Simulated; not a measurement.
# Si_C (site 2) (−1) in a 108-atom cell of SiC (P6_3mc), part 2 of 2

One charge state (−1) of a antisite in SiC (P6_3mc), run in a cell of 108 host atoms with 1 C taken out and 1 Si put in.

Plane-wave PAW DFT, r2SCAN; relaxation and single points of a defect supercell at fixed charge in a uniform background.

So far: Starting point; Geometry, r2SCAN.

### 3. Single point on the relaxed structure

Level of this step: plane-wave PAW DFT, r2SCAN; single point of a charged defect supercell on the structure relaxed with r2SCAN; PAW set soft_1.

Defect states can disperse in a cell of this size, so the energy is taken again at a 2×2×2 shifted mesh, on the relaxed structure. This run also reports how far each state near the gap is spread, and the spin density at the nuclei.

The sampling is now a 2×2×2 shifted mesh.

Contents of qm1_M1.point/input.yaml:

```yaml
crystal:
  checkpoint: "../qm1_M1.relax.run"
  host: checkpoint
total_charge: -1
basis:
  ecutwfc: 500
  xc_grid: 2
hamiltonian:
  xc: r2scan
  pseudopotentials: { kind: paw, paw: { folder: soft_1 } }
kpoints:
  mp_grid: { grid: [2, 2, 2], shift: [0.5, 0.5, 0.5] }
magnetization:
  spin_polarized: true
  initial_magnetization: 1
  spin_locking: { lock_magnetization: hard }
scf:
  occupations: { method: fermi_dirac, width: 0.01 }
  max_iter: 100
output:
  forces: true
  eigenvalues: true
  charged_corrections:
    epsilon: [7.09, 7.09, 7.35]
    static_epsilon: [10.43, 10.43, 10.95]
    defect_position: [0.666667, 0.666667, 0.374367]
  eigenstates: { localisation: true }
  populations: true
  efg: {}
  band_densities: [{ bands: [v1, v1] }, { bands: [c1, c1] }]
  write_density: true
  write_potential: true
  volumetric_format: npy
  elf: true
checkpoint:
  read: "../qm1_M1.relax.run"
  write: "../qm1_M1.point.run"
  compress: false
  write_wavefunctions: false
  write_every: 100000
```

Command:

```console
$ dft run input.yaml --threads 8 --pin off --max-ram 15073MiB --backend cpu --events-out ev --progress --plain --runs-dir out
```

Numbers of over 12 decimals in the logs are rounded to 6 here.

What it wrote:

```text
[...]
crystal.checkpoint: the structure is that of <dir>, a `relax` run, at its step 6: its result, under r2scan at a charge of -1 e; 108 atoms read, 0 with a starting moment; crystal.structure_sha256 for this input is
[...]
Crystal: 108 atoms, lattice volume = 1116.095 Å³
Basis set: ecut = 500 eV, 28399 PW (Γ), exchange–correlation on 144×144×240 points (8 copies of the dense FFT grid, shifted against one another)
Bands: 325, of which v1, the nominal top of the filled ones, is band 217 counted from 1 (216 counted from 0)
Symmetry: 1 space group operations
[...]
k-points: 4 of 8 (time reversal used)
[...]
Stability of the state it starts from, as read at its close in the collinear treatment: not read, because the mixer in use, unlike msr1, does not test its closes by its own steps (another_mixer); its run was given moments
Starting moments: Σ|m| = 1 μB on 108 of 108 sites; this step starts from the density that it was given
[...]
SCF iter   1: F=—  HF=-48502.586530 eV  |F-HF|=—  |Δ(HF+E_count)|=         —  Δρ=1.56e-3 (↑1.53e-3 ↓1.56e-3)  dr2=7.71e-2  dr2_τ=1.15e-3  dr2_m=2.11e-3  M=1.000 μB ∫|m|=1.078 μB  β_m=1.20  ethr=1.84e-5  ⟨swp⟩=9.1  Hψ=19500  notcnv=0
[...]
spin=Collinear: Kerker preconditioning applied to the charge; magnetization (m = ρ↑ − ρ↓) channel mixes plain (no charge-response kernel on spin).
SCF iter   2: F=—  HF=-48502.602058 eV  |F-HF|=—  |Δ(HF+E_count)|=   1.55e-2  Δρ=1.11e-3 (↑1.09e-3 ↓1.11e-3)  dr2=4.87e-2  dr2_τ=1.24e-4  dr2_m=1.92e-4  M=1.000 μB ∫|m|=1.086 μB  β_m=1.20  ethr=1.78e-5  ⟨swp⟩=6.1  Hψ=5242  notcnv=0  κ⁻¹=1.0e0(r=1)
[...]
SCF iter  12: F=-48502.603814 eV  HF=-48502.603814 eV  |F-HF|=5.82e-10  |Δ(HF+E_count)|=   4.40e-9  Δρ=3.98e-7 (↑3.97e-7 ↓3.98e-7)  dr2=4.33e-9  dr2_τ=2.65e-11  dr2_m=1.62e-10  M=1.000 μB ∫|m|=1.101 μB  ethr=4.89e-12  ⟨swp⟩=7.0  Hψ=12292  notcnv=0
SCF 1 converged in 12 iterations: F = -48502.603814 eV  dr2 = 4.33e-9
[...]
this state was not tested for a lower state beside it, because the mixer in use, unlike msr1, does not test its closes by its own steps (another_mixer; see scf.mixing.algorithm and scf.lower_state_search)
SCF converged after 12 iterations
Magnetization: 1.0000 μB (217.0000 up, 216.0000 down)
Absolute magnetization: 1.1050 μB (∫|ρ↑−ρ↓|, with the PAW one-centre terms)
[...]
Per-site moments (μB) at R_I (Å): [(0.00185735, 0.775592), (0.00181194, 0.764456), (0.0028675, 0.776147), [... 105 left out ...]
Free energy (F): -48502.603814 eV
[...]
Internal energy: -48502.599425 eV  (E = F + TS)
E sigma→0 (E₀):  -48502.601619 eV
Entropy (-TS):   -0.004388 eV (-0.041 meV/atom)
Fermi energy:    12.131583 (↑ 12.174334, ↓ 11.072752) eV
[...]
--- Forces (eV/Å), atoms counted from 1 ---
  atom   1  Si     0.08377403    -0.04935301     0.04840076
  atom   2  Si    -0.12709297     0.07111707     0.06510697
  [... 5 atoms left out ...]
  atom   8  C      0.17514614    -0.02693992    -0.03604558
  [... 23 atoms left out ...]
  atom  32  C      0.18742761    -0.13467463    -0.10097682
  [... 17 atoms left out ...]
  atom  50  Si    -0.03493882     0.04697992     0.02517257
  [... 5 atoms left out ...]
  atom  56  C      0.10805792    -0.14300699    -0.05069366
  [... 5 atoms left out ...]
  atom  62  Si     0.11765952    -0.07316177     0.08978349
  [... 17 atoms left out ...]
  atom  80  C      0.03242779    -0.09043850    -0.13514144
  [... 11 atoms left out ...]
  atom  92  C      0.21621382    -0.07246427    -0.10241055
  [... 5 atoms left out ...]
  atom  98  Si    -0.04921473     0.01697326     0.01583971
  [... 2 atoms left out ...]
  atom 101  Si     0.07891433    -0.06547938     0.07240947
  [... 2 atoms left out ...]
  atom 104  Si     0.10670525    -0.06380354    -0.06442827
  [... 4 atoms left out ...]
  max |Σ_I F_I| component: 6.16e-2 eV/Å
--- PAW observables at the nuclei: V_zz in 10²¹ V/m², potentials from the cell's mean, atoms counted from 1 ---
  [... 14 lines on atoms farther from the defect left out ...]
  atom   8  C  V_zz =    -0.953749   η = 0.4410   by run symmetry: allowed
            electrostatic potential = -418.763956 V   contact ρ = 865.527903 e/Å³   contact ρ_s (e/Å³): all electrons +0.018826, valence +0.017710
  [... 46 lines on atoms farther from the defect left out ...]
  atom  32  C  V_zz =    -0.888977   η = 0.3796   by run symmetry: allowed
[...]
atom  50  Si V_zz =    -2.580129   η = 0.0284   by run symmetry: allowed
[...]
atom  56  C  V_zz =    -0.954284   η = 0.4428   by run symmetry: allowed
[...]
atom  62  Si V_zz =    -2.580769   η = 0.0599   by run symmetry: allowed
[...]
atom  80  C  V_zz =    -0.914294   η = 0.4770   by run symmetry: allowed
[...]
atom  92  C  V_zz =    -0.895389   η = 0.3770   by run symmetry: allowed
[...]
atom  98  Si V_zz =    -2.580926   η = 0.0336   by run symmetry: allowed
[...]
atom 101  Si V_zz =    -2.101448   η = 0.0864   by run symmetry: allowed
[...]
atom 104  Si V_zz =    +1.187568   η = 0.0802   by run symmetry: allowed
[...]
F Makov-Payne    = n/a  (the rows are of the electrons' constant alone; dft place-levels tells what screens the charge)
[...]
--- Band table (eV; the first three rows and the last of 8) ---
[...]
[... further k-points left out ...]
--- Löwdin populations: 108 sites ---
  site symbol       q [e]    m [muB]
     0     Si      2.9401     0.0079
     1     Si      2.9356     0.0081
  [... 5 atoms left out ...]
     7      C      4.9851     0.0014
  [... 23 atoms left out ...]
    31      C      4.9851     0.0043
  [... 17 atoms left out ...]
    49     Si      3.1720     0.0088
  [... 5 atoms left out ...]
    55      C      4.9851     0.0013
  [... 5 atoms left out ...]
    61     Si      3.1773     0.0095
  [... 17 atoms left out ...]
    79      C      4.9859     0.0040
  [... 11 atoms left out ...]
    91      C      4.9851     0.0043
  [... 5 atoms left out ...]
    97     Si      3.1717     0.0087
  [... 2 atoms left out ...]
   100     Si      3.1903     0.0122
  [... 2 atoms left out ...]
   103     Si      4.2120     0.0081
  [... 4 atoms left out ...]
  spilling = 0.010595 (of n_electrons = 433.000000)
--- Band densities, each state counted as filled ---
  window                                       electrons  max residual (eV)  cut levels
  bands: [v1, v1]                    1.000000 + 1.000000             1.6e-4           0
  bands: [c1, c1]                    1.000000 + 1.000000             1.2e-4           0
```

Elapsed: 5.8 min, on 8 threads of Arm Neoverse V1, shared host; peak memory 11 GiB; 45 min of CPU time.

Under r2SCAN at a 2×2×2 shifted mesh the largest force component on this structure is 0.22 eV/Å, so it isn't at rest in these settings.

States next to the filling edge at the first k-point, on the run's own zero (eigenstates.tsv). The participation number counts the atoms that a state is spread over, of 108; bands count from 0.

```csv
spin,band,energy (eV),occupation,participation,largest share on,share
down,210,8.895,1.00,71.5,C91,0.03
down,211,8.982,1.00,75.4,C43,0.02
down,212,9.049,1.00,76.2,Si104,0.02
down,213,9.296,1.00,19.0,Si104,0.17
down,214,9.543,1.00,19.1,Si104,0.17
down,215,9.756,1.00,12.4,Si104,0.21
down,216,12.240,0.00,98.5,Si64,0.02
down,217,12.307,0.00,100.7,Si104,0.02
down,218,12.537,0.00,94.6,Si63,0.02
down,219,12.597,0.00,97.6,Si64,0.02
down,220,12.851,0.00,103.7,Si104,0.02
up,210,8.887,1.00,71.6,C91,0.03
up,211,8.973,1.00,75.2,C43,0.02
up,212,9.042,1.00,76.1,Si104,0.03
up,213,9.287,1.00,19.0,Si104,0.17
up,214,9.530,1.00,19.4,Si104,0.16
up,215,9.742,1.00,12.5,Si104,0.21
up,216,12.189,0.19,97.4,Si64,0.02
up,217,12.265,0.00,100.6,Si104,0.02
up,218,12.486,0.00,93.5,Si63,0.02
up,219,12.553,0.00,97.5,Si64,0.02
up,220,12.805,0.00,103.6,Si104,0.02
```

Valence electrons by atom (Löwdin), nearest atoms first, with the excess over far atoms of the same element, which can also hold differences between inequivalent host sites (the log counts sites from 0):

```csv
atom,distance from the centre (Å),electrons,excess
Si104,0.03,4.212,1.262
Si98,2.12,3.172,0.222
Si50,2.12,3.172,0.222
Si62,2.16,3.177,0.228
Si101,2.17,3.190,0.240
C32,3.10,4.985,-0.001
C92,3.11,4.985,-0.001
C8,3.12,4.985,-0.001
```

The atoms' spheres hold 0.19 of the 1 μB, none over 0.01 μB.

Isotropic hyperfine couplings from the contact spin densities (Fermi contact term with core polarisation, no dipolar part), the largest:

```csv
atom,isotope,distance from the centre (Å),contact spin density (e/Å³),A (MHz)
C58,13C,3.16,0.119,19.7
C106,13C,3.16,0.118,19.6
C59,13C,3.18,0.106,17.7
C107,13C,3.17,0.106,17.7
C22,13C,4.36,0.103,17.1
C82,13C,4.35,0.103,17.1
Si62,29Si,2.16,0.108,-14.2
C23,13C,4.36,0.0829,13.8
C83,13C,4.36,0.0826,13.8
C94,13C,4.34,0.0799,13.3
```

ELF in the ac plane at fractional y = 0.667, through the centre, with atoms of Si and C within 0.45 Å of it. It is the smooth field of the valence electrons, not physical close to the nuclei.

Values, 13 rows by 16 columns, each cell a mean:
```
0.65 0.48 0.24 0.30 0.54 0.66 0.54 0.31 0.24 0.46 0.64 0.60 0.39 0.21 0.38 0.59
0.44 0.76 0.41 0.54 0.72 0.39 0.71 0.56 0.41 0.74 0.47 0.59 0.70 0.34 0.68 0.61
0.38 0.42 0.36 0.38 0.41 0.38 0.41 0.39 0.36 0.41 0.38 0.39 0.41 0.35 0.40 0.39
0.06 0.38 0.74 0.67 0.23 0.04 0.24 0.68 0.75 0.39 0.06 0.12 0.54 0.78 0.56 0.12
0.07 0.34 0.58 0.53 0.22 0.06 0.22 0.51 0.55 0.32 0.09 0.13 0.42 0.57 0.44 0.13
0.21 0.46 0.53 0.53 0.38 0.19 0.40 0.53 0.55 0.54 0.30 0.37 0.57 0.53 0.52 0.31
0.36 0.52 0.52 0.55 0.44 0.37 0.44 0.53 0.45 0.53 0.54 0.51 0.52 0.45 0.55 0.38
0.69 0.64 0.22 0.37 0.71 0.68 0.69 0.26 0.32 0.62 0.67 0.66 0.54 0.20 0.44 0.73
0.49 0.73 0.44 0.59 0.67 0.47 0.69 0.46 0.65 0.73 0.39 0.51 0.79 0.50 0.58 0.63
0.09 0.22 0.49 0.41 0.15 0.09 0.16 0.38 0.42 0.23 0.12 0.14 0.31 0.45 0.30 0.12
0.08 0.49 0.83 0.76 0.31 0.06 0.32 0.78 0.83 0.47 0.09 0.16 0.65 0.85 0.66 0.17
0.10 0.25 0.40 0.36 0.18 0.09 0.18 0.36 0.39 0.24 0.10 0.14 0.31 0.41 0.31 0.13
0.31 0.65 0.67 0.70 0.53 0.28 0.53 0.70 0.67 0.65 0.31 0.40 0.70 0.66 0.71 0.39
```
Columns run along a (9.2 Å), rows up along c (15.1 Å). Atoms in or near the plane, at fractional coordinates: Si at (0.00, 0.50), Si at (0.00, 0.00), C at (0.00, 0.87), C at (0.00, 0.38), Si at (0.33, 0.50), Si at (0.33, 0.00), C at (0.33, 0.87), C at (0.33, 0.38), Si at (0.67, 0.52), Si at (0.67, 0.00), C at (0.67, 0.87), Si at (0.66, 0.37).

Electrostatic potential energy in the ac plane at fractional y = 0.667, through the centre, with atoms of Si and C within 0.45 Å of it. With pseudopotentials it is smooth inside the atoms' cores, unlike the true potential.

Values in eV, 13 rows by 16 columns, each cell a mean:
```
-11   0  11   9  -5 -11  -5   9  11   1 -11  -9   6  11   6  -9
-24   2   7   7  -6 -24  -8   7   7   2 -22 -17   6   6   7 -16
  8   9   4   6  10   8  10   6   4   9   9   9   8   4   8   9
 13  11   7   8  12  13  12   8   7  11  13  12  10   6   9  12
 11   9   3   4  10  11  10   5   3   8  11  11   7   3   7  11
 -1   8  10  10   5  -1   5  10  10   3  -8  -6   7  10   9   2
-17  -8   9   7 -17 -15 -16   7  10  -5 -12 -14   3  11   1 -20
-12   6  11  11  -2 -13   2  12  11   0  -9  -8   7  12  10  -6
-10   4   2   4  -3 -11   1   6   7  -2  -9  -9   5   6   6  -5
 13  11   9   9  12  13  12  10  10  12  12  12  12   9  10  12
 12   8   1   4  10  12  10   4   2   9  12  11   7   1   7  11
 10  10   8   9  10  10  10   9   8  10  10  10   9   8  10  10
-12  -3   9   8  -9 -11  -9   7   9  -2 -12 -12   3   9   4 -13
```
Columns run along a (9.2 Å; values clipped at the 3rd and 97th percentile), rows up along c (15.1 Å). Atoms in or near the plane, at fractional coordinates: Si at (0.00, 0.50), Si at (0.00, 0.00), C at (0.00, 0.87), C at (0.00, 0.38), Si at (0.33, 0.50), Si at (0.33, 0.00), C at (0.33, 0.87), C at (0.33, 0.38), Si at (0.67, 0.52), Si at (0.67, 0.00), C at (0.67, 0.87), Si at (0.66, 0.37).

Valence density in the ac plane at fractional y = 0.667, through the centre, with atoms of Si and C within 0.45 Å of it. It is the smooth field of the valence electrons, not physical close to the nuclei.

Values in e/Å³, 13 rows by 16 columns, each cell a mean:
```
0.6 0.3 0.2 0.2 0.4 0.6 0.4 0.2 0.2 0.3 0.6 0.5 0.3 0.2 0.2 0.5
1.5 0.8 0.3 0.4 1.1 1.6 1.1 0.4 0.3 0.7 1.5 1.4 0.5 0.3 0.5 1.3
0.4 0.3 0.2 0.3 0.3 0.4 0.3 0.3 0.2 0.3 0.4 0.3 0.3 0.2 0.3 0.3
0.1 0.2 0.6 0.5 0.2 0.1 0.2 0.5 0.6 0.2 0.1 0.1 0.4 0.6 0.4 0.1
0.1 0.2 0.4 0.4 0.2 0.1 0.2 0.4 0.4 0.2 0.1 0.1 0.3 0.4 0.3 0.1
0.2 0.3 0.4 0.3 0.3 0.2 0.3 0.3 0.4 0.3 0.2 0.3 0.4 0.4 0.3 0.2
0.2 0.4 0.3 0.4 0.3 0.2 0.3 0.3 0.3 0.4 0.4 0.4 0.3 0.3 0.4 0.3
1.2 0.5 0.2 0.3 0.8 1.2 0.7 0.2 0.2 0.4 0.5 0.4 0.3 0.1 0.3 1.0
1.1 0.7 0.3 0.4 0.9 1.1 0.7 0.3 0.3 0.4 0.3 0.4 0.4 0.3 0.4 1.0
0.1 0.2 0.3 0.3 0.1 0.1 0.1 0.2 0.3 0.2 0.1 0.1 0.2 0.3 0.2 0.1
0.1 0.3 0.7 0.6 0.2 0.1 0.2 0.6 0.6 0.3 0.1 0.1 0.4 0.7 0.4 0.1
0.1 0.2 0.3 0.2 0.1 0.1 0.1 0.2 0.3 0.2 0.1 0.1 0.2 0.3 0.2 0.1
0.2 0.4 0.5 0.5 0.4 0.2 0.4 0.5 0.5 0.4 0.2 0.3 0.5 0.5 0.4 0.3
```
Columns run along a (9.2 Å), rows up along c (15.1 Å). Atoms in or near the plane, at fractional coordinates: Si at (0.00, 0.50), Si at (0.00, 0.00), C at (0.00, 0.87), C at (0.00, 0.38), Si at (0.33, 0.50), Si at (0.33, 0.00), C at (0.33, 0.87), C at (0.33, 0.38), Si at (0.67, 0.52), Si at (0.67, 0.00), C at (0.67, 0.87), Si at (0.66, 0.37).

From the caveats of place-levels on the r2SCAN run of this state at a 2×2×2 shifted mesh, each cut to its opening words:

- charge −1 (1 μB): it parts from the run at its places by a charge that spreads by about 3.7 Å along one vector (1.4 Å or more is wide), by its potential at epsilon [7.09, 7.09, [...]
- charge −1 (1 μB): a band-filling correction moves a carrier to the host's band edge, which changes its energy by -0.321 eV
- charge −1 (1 μB): its alignment with the host at atomic sites is doubtful: the mean over the far sites moves by -0.0648 eV from their farther parts to their nearer, more than [...]
- charge −1 (1 μB): the host's ions (past the first shell or, of a walk that freed a part, those that it held) aren't shown at rest: they stand up to 0.093 Å off their sites, 3.04 [...]
- charge −1 (1 μB): its sublattices stand up to 0.0189 Å off the host's, which by the two runs' forces adds about +0.02 eV to its energy against the host's, and moves the band [...]
- charge −1 (1 μB): its moments are held at its close (magnetization.spin_locking), by a field of 0.043 eV a Bohr magneton, and its energy and levels are of the state that this [...]
- charge −1 (1 μB): flagged: stability check not made

### 4. Outcome

```json
{"charge": "−1", "total moment": "1.00 μB, locked in the input", "energy gained in the first finished relaxation of this state as set up": "8.06 eV, from the randomly displaced start", "largest displacement from the ideal sites": "0.28 Å", "neighbours of Si104": "Si 2.13, Si 2.14, Si 2.14, Si 2.16, C 3.12, C 3.12, C 3.13, C 3.13, C 3.13, C 3.13, C 3.16, C 3.16, C 3.17, C 3.17 Å", "move of Si104 off its site": "0.03 Å", "states at the filling edge": "filled in part"}
```

In words: At charge −1 the cell relaxes by 8.06 eV from its start (a figure that depends in part on that start) in its first finished relaxation; after the last one (r2SCAN) atoms stand up to 0.28 Å from the ideal sites. place-levels (r2SCAN) holds charge −1 at 1 μB, and puts (0/−1) at 2.40 eV (with band filling) and (−1/−2) at 2.45 eV (with band filling) above the valence top, with a gap of 2.37 eV. The energy fell by 8.063 eV from the randomly displaced start; against the sites as typed, Si62 ends farthest off, by 0.28 Å, once the mean shift is taken out. Against a neutral run at the same places, place-levels reads the difference in charge as wide (3.68 Å where it is widest against the cell, wide from 1.39 Å); the carrier so read can be that of either run. Under r2SCAN at a 2×2×2 shifted mesh, some levels at the filling edge are filled in part, under a smearing of 0.01 eV. Under r2SCAN at a 2×2×2 shifted mesh, the place-levels run that reads this state adds a band-filling term of -0.32 eV, which it does where it finds carriers beyond a band edge of the host. Under r2SCAN the spin or a carrier reads as spread out; as far as it is, those hyperfine couplings shrink as the cell grows and aren't those of a centre alone. What this leaves open: r2SCAN makes the gap too small and tends to spread out bound carriers; force components of up to 0.22 eV/Å remain in a run at the final settings.

[Logs are printed without paths, hosts, clocks, repeated set-up lines and the standing remarks that a program may print on its own settings, such as how far it seeks lower states.]

[Hosts, paths, dates, database ids (printed as entryN), source tags and the programs' standing remarks are cut or masked in the printed files.]

[A defect's name tells the site on which it was built; relaxed atoms can leave that site.]

[For some hosts the program warned that the k-mesh of the response run may be too coarse for force constants and the static dielectric constant; such warnings are not shown here.]
